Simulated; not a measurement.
# Charge state +1 of Rb_Zn in ZnS (F-43m), part 2 of 3

Wanted: the geometry of Rb_Zn at charge +1 in ZnS (F-43m), and the states that it brings. We take a cell of 54 host atoms with 1 Zn taken out and 1 Rb put in.

Plane-wave PAW DFT, r2SCAN; relaxation and single points of a defect supercell at fixed charge in a uniform background.

So far: The starting structure; Relaxation, r2SCAN.

### Step 3. Relaxation

Level of this step: plane-wave PAW DFT, r2SCAN; relaxation of all atoms of a defect supercell at fixed charge in a uniform background; PAW set soft_1.

Random displacements of about 0.05 Å break the site symmetry at the start, so that the relaxation can reach a distorted minimum if there is one. Forces are taken at one point at (¼, ¼, ¼). The cell holds 1 electron fewer than the neutral one, with a uniform background that keeps it neutral on the whole.

The mend: a small smearing, so that levels that cross can share an electron.

The input, qp1.relax_smeared/input.yaml:

```yaml
crystal:
  lattice:
    - [0.0, 8.08548368, 8.08548368]
    - [8.08548368, 0.0, 8.08548368]
    - [8.08548368, 8.08548368, 0.0]
  atoms:
    - { symbol: Zn, position: [0.0, 0.0, 0.0] }
    - { symbol: S, position: [0.25, 0.25, 0.25] }
    - { symbol: Zn, position: [0.0, 0.0, 0.33333333] }
    - { symbol: S, position: [0.25, 0.25, 0.58333333] }
    - { symbol: Zn, position: [0.0, 0.0, 0.66666667] }
    - { symbol: S, position: [0.25, 0.25, 0.91666667] }
    - { symbol: Zn, position: [0.0, 0.33333333, 0.0] }
    - { symbol: S, position: [0.25, 0.58333333, 0.25] }
    - { symbol: Zn, position: [0.0, 0.33333333, 0.33333333] }
    - { symbol: S, position: [0.25, 0.58333333, 0.58333333] }
    - { symbol: Zn, position: [0.0, 0.33333333, 0.66666667] }
    - { symbol: S, position: [0.25, 0.58333333, 0.91666667] }
    - { symbol: Zn, position: [0.0, 0.66666667, 0.0] }
    - { symbol: S, position: [0.25, 0.91666667, 0.25] }
    - { symbol: Zn, position: [0.0, 0.66666667, 0.33333333] }
    - { symbol: S, position: [0.25, 0.91666667, 0.58333333] }
    - { symbol: Zn, position: [0.0, 0.66666667, 0.66666667] }
    - { symbol: S, position: [0.25, 0.91666667, 0.91666667] }
    - { symbol: Zn, position: [0.33333333, 0.0, 0.0] }
    - { symbol: S, position: [0.58333333, 0.25, 0.25] }
    - { symbol: Zn, position: [0.33333333, 0.0, 0.33333333] }
    - { symbol: S, position: [0.58333333, 0.25, 0.58333333] }
    - { symbol: Zn, position: [0.33333333, 0.0, 0.66666667] }
    - { symbol: S, position: [0.58333333, 0.25, 0.91666667] }
    - { symbol: Zn, position: [0.33333333, 0.33333333, 0.0] }
    - { symbol: S, position: [0.58333333, 0.58333333, 0.25] }
    - { symbol: Zn, position: [0.33333333, 0.33333333, 0.33333333] }
    - { symbol: S, position: [0.58333333, 0.58333333, 0.58333333] }
    - { symbol: Zn, position: [0.33333333, 0.33333333, 0.66666667] }
    - { symbol: S, position: [0.58333333, 0.58333333, 0.91666667] }
    - { symbol: Zn, position: [0.33333333, 0.66666667, 0.0] }
    - { symbol: S, position: [0.58333333, 0.91666667, 0.25] }
    - { symbol: Zn, position: [0.33333333, 0.66666667, 0.33333333] }
    - { symbol: S, position: [0.58333333, 0.91666667, 0.58333333] }
    - { symbol: Zn, position: [0.33333333, 0.66666667, 0.66666667] }
    - { symbol: S, position: [0.58333333, 0.91666667, 0.91666667] }
    - { symbol: Zn, position: [0.66666667, 0.0, 0.0] }
    - { symbol: S, position: [0.91666667, 0.25, 0.25] }
    - { symbol: Zn, position: [0.66666667, 0.0, 0.33333333] }
    - { symbol: S, position: [0.91666667, 0.25, 0.58333333] }
    - { symbol: Zn, position: [0.66666667, 0.0, 0.66666667] }
    - { symbol: S, position: [0.91666667, 0.25, 0.91666667] }
    - { symbol: Zn, position: [0.66666667, 0.33333333, 0.0] }
    - { symbol: S, position: [0.91666667, 0.58333333, 0.25] }
    - { symbol: Zn, position: [0.66666667, 0.33333333, 0.33333333] }
    - { symbol: S, position: [0.91666667, 0.58333333, 0.58333333] }
    - { symbol: Rb, position: [0.66666667, 0.33333333, 0.66666667] }
    - { symbol: S, position: [0.91666667, 0.58333333, 0.91666667] }
    - { symbol: Zn, position: [0.66666667, 0.66666667, 0.0] }
    - { symbol: S, position: [0.91666667, 0.91666667, 0.25] }
    - { symbol: Zn, position: [0.66666667, 0.66666667, 0.33333333] }
    - { symbol: S, position: [0.91666667, 0.91666667, 0.58333333] }
    - { symbol: Zn, position: [0.66666667, 0.66666667, 0.66666667] }
    - { symbol: S, position: [0.91666667, 0.91666667, 0.91666667] }
  host:
    repeats: [3, 3, 3]
    atoms:
      - { symbol: Zn, position: [0.0, 0.0, 0.0] }
      - { symbol: S, position: [0.75, 0.75, 0.75] }
total_charge: 1
basis:
  ecutwfc: 500
  xc_grid: 2
hamiltonian:
  xc: r2scan
  pseudopotentials: { kind: paw, paw: { folder: soft_1 } }
kpoints:
  mp_grid: { grid: [1, 1, 1], shift: [0.25, 0.25, 0.25] }
scf:
  occupations: { method: fermi_dirac, width: 0.01 }
  max_iter: 100
output:
  forces: true
  charged_corrections:
    epsilon: 6.09
    static_epsilon: 9.21
    defect_position: [0.666667, 0.333333, 0.666667]
relax:
  f_tol: 0.02
  max_steps: 80
  random_displacement: { amplitude: 0.05, seed: 7593 }
checkpoint:
  write: "../qp1.relax_smeared.run"
  compress: false
  write_wavefunctions: true
  write_every: 100000
```

Command:

```bash
dft run input.yaml --threads 4 --pin off --max-ram 15073MiB --backend cpu --events-out ev --progress --plain --runs-dir out
```

Numbers of over 12 decimals in the logs are rounded to 6 here.

What it wrote:

```text
[...]
Crystal: 54 atoms, lattice volume = 1057.178 Å³
Basis set: ecut = 500 eV, 26813 PW (Γ), exchange–correlation on 180×180×180 points (8 copies of the dense FFT grid, shifted against one another)
Bands: 295, of which v1, the nominal top of the filled ones, is band 241 counted from 1 (240 counted from 0)
Symmetry: 1 space group operations
k-points: 1
[...]
SCF iter   1: F=—  HF=-114255.140929 eV  |F-HF|=—  |Δ(HF+E_count)|=         —  Δρ=6.04e-2  dr2=3.51e1  dr2_τ=6.64e-1  ethr=3.10e-3  ⟨swp⟩=7.0  Hψ=1420  notcnv=0  defer=21
[...]
SCF iter  17: F=-114249.108793 eV  HF=-114249.108800 eV  |F-HF|=6.58e-6  |Δ(HF+E_count)|=   3.30e-6  Δρ=2.01e-5  dr2=8.20e-6  dr2_τ=2.95e-8  ethr=2.07e-9  ⟨swp⟩=3.0  Hψ=794  notcnv=0
SCF 1 converged in 17 iterations: F = -114249.108793 eV  dr2 = 8.20e-6
[...]
relax step   1: F+E_penalty+E_count = -114249.10879348 eV  Δ(F+E_penalty+E_count) = +0.000e0 eV  max|allowed force component| = 4.596e0 eV/Å  Δτ_max = 0.0000 Å  (17 SCF iters, dr2 threshold 1.00e-5 eV, accepted)
[...]
relax step   2: F+E_penalty+E_count = -114252.86531147 eV  Δ(F+E_penalty+E_count) = -3.757e0 eV  max|allowed force component| = 2.678e0 eV/Å  Δτ_max = 0.1948 Å  (13 SCF iters, dr2 threshold 1.00e-4 eV, accepted)
relax step   3: F+E_penalty+E_count = -114254.81136680 eV  Δ(F+E_penalty+E_count) = -1.946e0 eV  max|allowed force component| = 1.338e0 eV/Å  Δτ_max = 0.1950 Å  (13 SCF iters, dr2 threshold 1.00e-4 eV, accepted)
relax step   4: F+E_penalty+E_count = -114255.58111310 eV  Δ(F+E_penalty+E_count) = -7.697e-1 eV  max|allowed force component| = 2.954e-1 eV/Å  Δτ_max = 0.1957 Å  (13 SCF iters, dr2 threshold 1.00e-4 eV, accepted)
relax step   5: F+E_penalty+E_count = -114255.67734881 eV  Δ(F+E_penalty+E_count) = -9.624e-2 eV  max|allowed force component| = 2.379e-1 eV/Å  Δτ_max = 0.2000 Å  (18 SCF iters, dr2 threshold 5.45e-6 eV, accepted)
relax step   6: F+E_penalty+E_count = -114255.71831710 eV  Δ(F+E_penalty+E_count) = -4.097e-2 eV  max|allowed force component| = 2.047e-1 eV/Å  Δτ_max = 0.0800 Å  (18 SCF iters, dr2 threshold 3.54e-6 eV, accepted)
relax step   7: F+E_penalty+E_count = -114255.79501773 eV  Δ(F+E_penalty+E_count) = -7.670e-2 eV  max|allowed force component| = 2.110e-1 eV/Å  Δτ_max = 0.2000 Å  (15 SCF iters, dr2 threshold 2.72e-5 eV, accepted)
relax step   8: F+E_penalty+E_count = -114255.90922639 eV  Δ(F+E_penalty+E_count) = -1.142e-1 eV  max|allowed force component| = 2.328e-1 eV/Å  Δτ_max = 0.1951 Å  (14 SCF iters, dr2 threshold 3.29e-5 eV, accepted)
relax step   9: F+E_penalty+E_count = -114256.06894073 eV  Δ(F+E_penalty+E_count) = -1.597e-1 eV  max|allowed force component| = 2.547e-1 eV/Å  Δτ_max = 0.1953 Å  (8 SCF iters, dr2 threshold 5.42e-5 eV, accepted)
relax step  10: F+E_penalty+E_count = -114256.29373084 eV  Δ(F+E_penalty+E_count) = -2.248e-1 eV  max|allowed force component| = 3.126e-1 eV/Å  Δτ_max = 0.1977 Å  (7 SCF iters, dr2 threshold 6.49e-5 eV, accepted)
relax step  11: F+E_penalty+E_count = -114256.44093962 eV  Δ(F+E_penalty+E_count) = -1.472e-1 eV  max|allowed force component| = 2.963e-1 eV/Å  Δτ_max = 0.1952 Å  (6 SCF iters, dr2 threshold 9.77e-5 eV, accepted)
relax step  12: F+E_penalty+E_count = -114256.49953472 eV  Δ(F+E_penalty+E_count) = -5.860e-2 eV  max|allowed force component| = 2.158e-1 eV/Å  Δτ_max = 0.1747 Å  (6 SCF iters, dr2 threshold 7.89e-5 eV, accepted)
relax step  13: F+E_penalty+E_count = -114256.53206794 eV  Δ(F+E_penalty+E_count) = -3.253e-2 eV  max|allowed force component| = 1.453e-1 eV/Å  Δτ_max = 0.0878 Å  (6 SCF iters, dr2 threshold 2.47e-5 eV, accepted)
relax step  14: F+E_penalty+E_count = -114256.55586570 eV  Δ(F+E_penalty+E_count) = -2.380e-2 eV  max|allowed force component| = 1.645e-1 eV/Å  Δτ_max = 0.0372 Å  (6 SCF iters, dr2 threshold 9.56e-6 eV, accepted)
relax step  15: F+E_penalty+E_count = -114256.59393139 eV  Δ(F+E_penalty+E_count) = -3.807e-2 eV  max|allowed force component| = 3.701e-1 eV/Å  Δτ_max = 0.1032 Å  (6 SCF iters, dr2 threshold 1.23e-5 eV, accepted)
relax step  16: F+E_penalty+E_count = -114256.68961909 eV  Δ(F+E_penalty+E_count) = -9.569e-2 eV  max|allowed force component| = 3.288e-1 eV/Å  Δτ_max = 0.1950 Å  (6 SCF iters, dr2 threshold 1.00e-4 eV, accepted)
relax step  17: F+E_penalty+E_count = -114256.68914281 eV  Δ(F+E_penalty+E_count) = +4.763e-4 eV  max|allowed force component| = 5.733e-1 eV/Å  Δτ_max = 0.2000 Å  (7 SCF iters, dr2 threshold 8.54e-5 eV, rejected (line search))
relax step  18: F+E_penalty+E_count = -114256.78215068 eV  Δ(F+E_penalty+E_count) = -9.253e-2 eV  max|allowed force component| = 1.446e-1 eV/Å  Δτ_max = 0.0955 Å  (10 SCF iters, accepted)
relax step  19: F+E_penalty+E_count = -114256.79444282 eV  Δ(F+E_penalty+E_count) = -1.229e-2 eV  max|allowed force component| = 8.856e-2 eV/Å  Δτ_max = 0.1000 Å  (7 SCF iters, dr2 threshold 4.04e-6 eV, accepted)
relax step  20: F+E_penalty+E_count = -114256.79881953 eV  Δ(F+E_penalty+E_count) = -4.377e-3 eV  max|allowed force component| = 6.635e-2 eV/Å  Δτ_max = 0.0489 Å  (6 SCF iters, dr2 threshold 1.52e-6 eV, accepted)
relax step  21: F+E_penalty+E_count = -114256.80112972 eV  Δ(F+E_penalty+E_count) = -2.310e-3 eV  max|allowed force component| = 1.883e-2 eV/Å  Δτ_max = 0.0157 Å  (6 SCF iters, dr2 threshold 1.65e-6 eV, accepted)
iter 1 solved again at ethr=3.02e-11 eV; its pass at ethr=3.10e-3 eV (dr2=1.46e-7 eV) is discarded
[...]
SCF iter   2: F=-114256.801130 eV  HF=-114256.801130 eV  |F-HF|=3.17e-9  |Δ(HF+E_count)|=   2.14e-8  Δρ=1.79e-6  dr2=6.92e-8  dr2_τ=5.93e-10  ethr=2.07e-11  ⟨swp⟩=2.0  Hψ=946  notcnv=0
SCF 22 converged in 2 iterations: F = -114256.801130 eV  dr2 = 6.92e-8
relax step  22: F+E_penalty+E_count = -114256.80112974 eV  Δ(F+E_penalty+E_count) = -2.090e-8 eV  max|allowed force component| = 1.881e-2 eV/Å  Δτ_max = 0.0000 Å  (2 SCF iters, accepted)
NSCF: frozen V_eff on 1 k-points
the band table was solved once a step of the walk had ended and its energy, with any forces and stress, was formed, with the checks that follow a solve (1219 applications of the Hamiltonian). They found nothing against the state; [...]
[...]
SCF iter   2: F=-114256.801130 eV  HF=-114256.801130 eV  |F-HF|=7.28e-10  |Δ(HF+E_count)|=   9.18e-9  Δρ=1.27e-6  dr2=3.70e-8  dr2_τ=2.81e-10  ethr=1.43e-11  ⟨swp⟩=3.0  Hψ=779  notcnv=0
SCF 23 converged in 2 iterations: F = -114256.801130 eV  dr2 = 3.70e-8
[...]
SCF converged after 2 iterations
Free energy (F): -114256.801130 eV
[...]
Internal energy: -114256.801130 eV  (E = F + TS)
E sigma→0 (E₀):  -114256.801130 eV
Fermi energy:    6.983532 eV
[...]
--- Forces (eV/Å), atoms counted from 1 ---
  atom   1  Zn     0.00260354     0.00011161    -0.00377791
  atom   2  S     -0.00235489     0.00536426    -0.00270395
  [... 8 atoms left out ...]
  atom  11  Zn    -0.00126083    -0.00334829    -0.00129855
  [... 10 atoms left out ...]
  atom  22  S     -0.00678786    -0.00013812    -0.00109855
  [... 1 atom left out ...]
  atom  24  S     -0.00606040     0.00296408    -0.00313733
  atom  25  Zn     0.00169568     0.00456760     0.00117563
  [... 2 atoms left out ...]
  atom  28  S     -0.00597477     0.01882306    -0.01812131
  [... 6 atoms left out ...]
  atom  35  Zn    -0.00411451     0.00188002     0.00043646
  [... 4 atoms left out ...]
  atom  40  S     -0.00484933     0.00315580     0.00183031
  [... 2 atoms left out ...]
  atom  43  Zn     0.00138154    -0.00079060    -0.00354532
  [... 3 atoms left out ...]
  atom  47  Rb     0.00149970    -0.00839623     0.00064125
  [... 5 atoms left out ...]
  atom  53  Zn    -0.00147285     0.00135872    -0.00323311
  [... 1 atom left out ...]
  max |Σ_I F_I| component: 7.55e-4 eV/Å
--- Charged-cell corrections in eV (Makov–Payne, q = +1.000 e, ε = 9.210) ---
[...]
E_corr1          = +0.221642  (monopole, q²α_M/2εL)
[...]
--- Band table (eV) ---
[...]
--- Relaxed structure (22 steps of the walk, 21 accepted, 0 SCFs on fresh bases) ---
  F+E_penalty+E_count = -114256.80112974 eV   max|allowed force component| = 1.881e-2 eV/Å
  atoms:
    - { symbol: Zn, position: [-1.7698538158657413e-5, -0.004579, 0.001835] }
    - { symbol: S, position: [0.239831, 0.252028, 0.261622] }
    [... 8 atoms left out ...]
    - { symbol: Zn, position: [-0.001601, 0.328244, 0.664811] }
    [... 10 atoms left out ...]
    - { symbol: S, position: [0.584356, 0.252942, 0.588480] }
    [... 1 atom left out ...]
    - { symbol: S, position: [0.567021, 0.185098, 1.014606] }
    - { symbol: Zn, position: [0.329987, 0.311950, 0.017152] }
    [... 2 atoms left out ...]
    - { symbol: S, position: [0.567205, 0.700459, 0.499366] }
    [... 6 atoms left out ...]
    - { symbol: Zn, position: [0.309788, 0.692024, 0.654093] }
    [... 4 atoms left out ...]
    - { symbol: S, position: [0.909441, 0.252787, 0.586358] }
    [... 2 atoms left out ...]
    - { symbol: Zn, position: [0.672175, 0.313081, 0.018208] }
    [... 3 atoms left out ...]
    - { symbol: Rb, position: [0.601887, 0.411716, 0.720934] }
    [... 5 atoms left out ...]
    - { symbol: Zn, position: [0.674994, 0.692625, 0.654849] }
    [... 1 atom left out ...]
```

The job ended after 12 min (4 threads of Arm Neoverse V1, shared host; peak memory 2.9 GiB; 46 min of CPU time).

The steps of the relaxation:

```csv
step,energy less that of the first step (eV),largest force component (eV/Å)
1,0.0000,4.5959
2,-3.7565,2.6780
3,-5.7026,1.3378
4,-6.4723,0.2954
5,-6.5686,0.2379
6,-6.6095,0.2047
7,-6.6862,0.2110
8,-6.8004,0.2328
9,-6.9601,0.2547
10,-7.1849,0.3126
11,-7.3321,0.2963
12,-7.3907,0.2158
13,-7.4233,0.1453
14,-7.4471,0.1645
15,-7.4851,0.3701
16,-7.5808,0.3288
17,-7.5803,0.5733
18,-7.6734,0.1446
19,-7.6856,0.0886
20,-7.6900,0.0664
21,-7.6923,0.0188
22,-7.6923,0.0188
```

Relaxation step 17 was tried and not accepted.

The atoms that moved most (Å, from the sites as typed, ahead of the random displacement, the mean shift of all atoms taken out):

```csv
atom,dx,dy,dz,length
S28,0.266,-0.812,0.826,1.189
Rb47,1.070,-0.088,0.120,1.081
S24,0.265,0.657,-0.647,0.959
S32,0.267,0.364,-0.350,0.572
Zn51,-0.566,-0.062,0.050,0.571
Zn37,-0.412,-0.090,0.091,0.432
Zn35,0.101,-0.295,0.024,0.313
Zn53,0.112,-0.031,0.287,0.309
```

The largest force component ends at 0.0188 eV/Å, within the tolerance of 0.02 eV/Å. The energy fell by 7.69 eV, counted from the randomly displaced start.

Neighbours of Rb47 at the end:

```csv
atom,distance (Å)
S28,2.968
S40,3.005
S22,3.008
S24,3.024
S30,3.292
S12,3.306
Zn53,3.349
Zn35,3.378
Zn43,3.386
Zn25,3.405
```

Among the atoms that came to bonding distance: S28–S32 2.15 Å (from 3.81).

(Part 2 of 3 ends here.)

[Logs are printed without paths, hosts, clocks, repeated set-up lines and the standing remarks that a program may print on its own settings, such as how far it seeks lower states.]

[Hosts, paths, dates, database ids (printed as entryN), source tags and the programs' standing remarks are cut or masked in the printed files.]

[A defect's name tells the site on which it was built; relaxed atoms can leave that site.]

[For some hosts the program warned that the k-mesh of the response run may be too coarse for force constants and the static dielectric constant; such warnings are not shown here.]
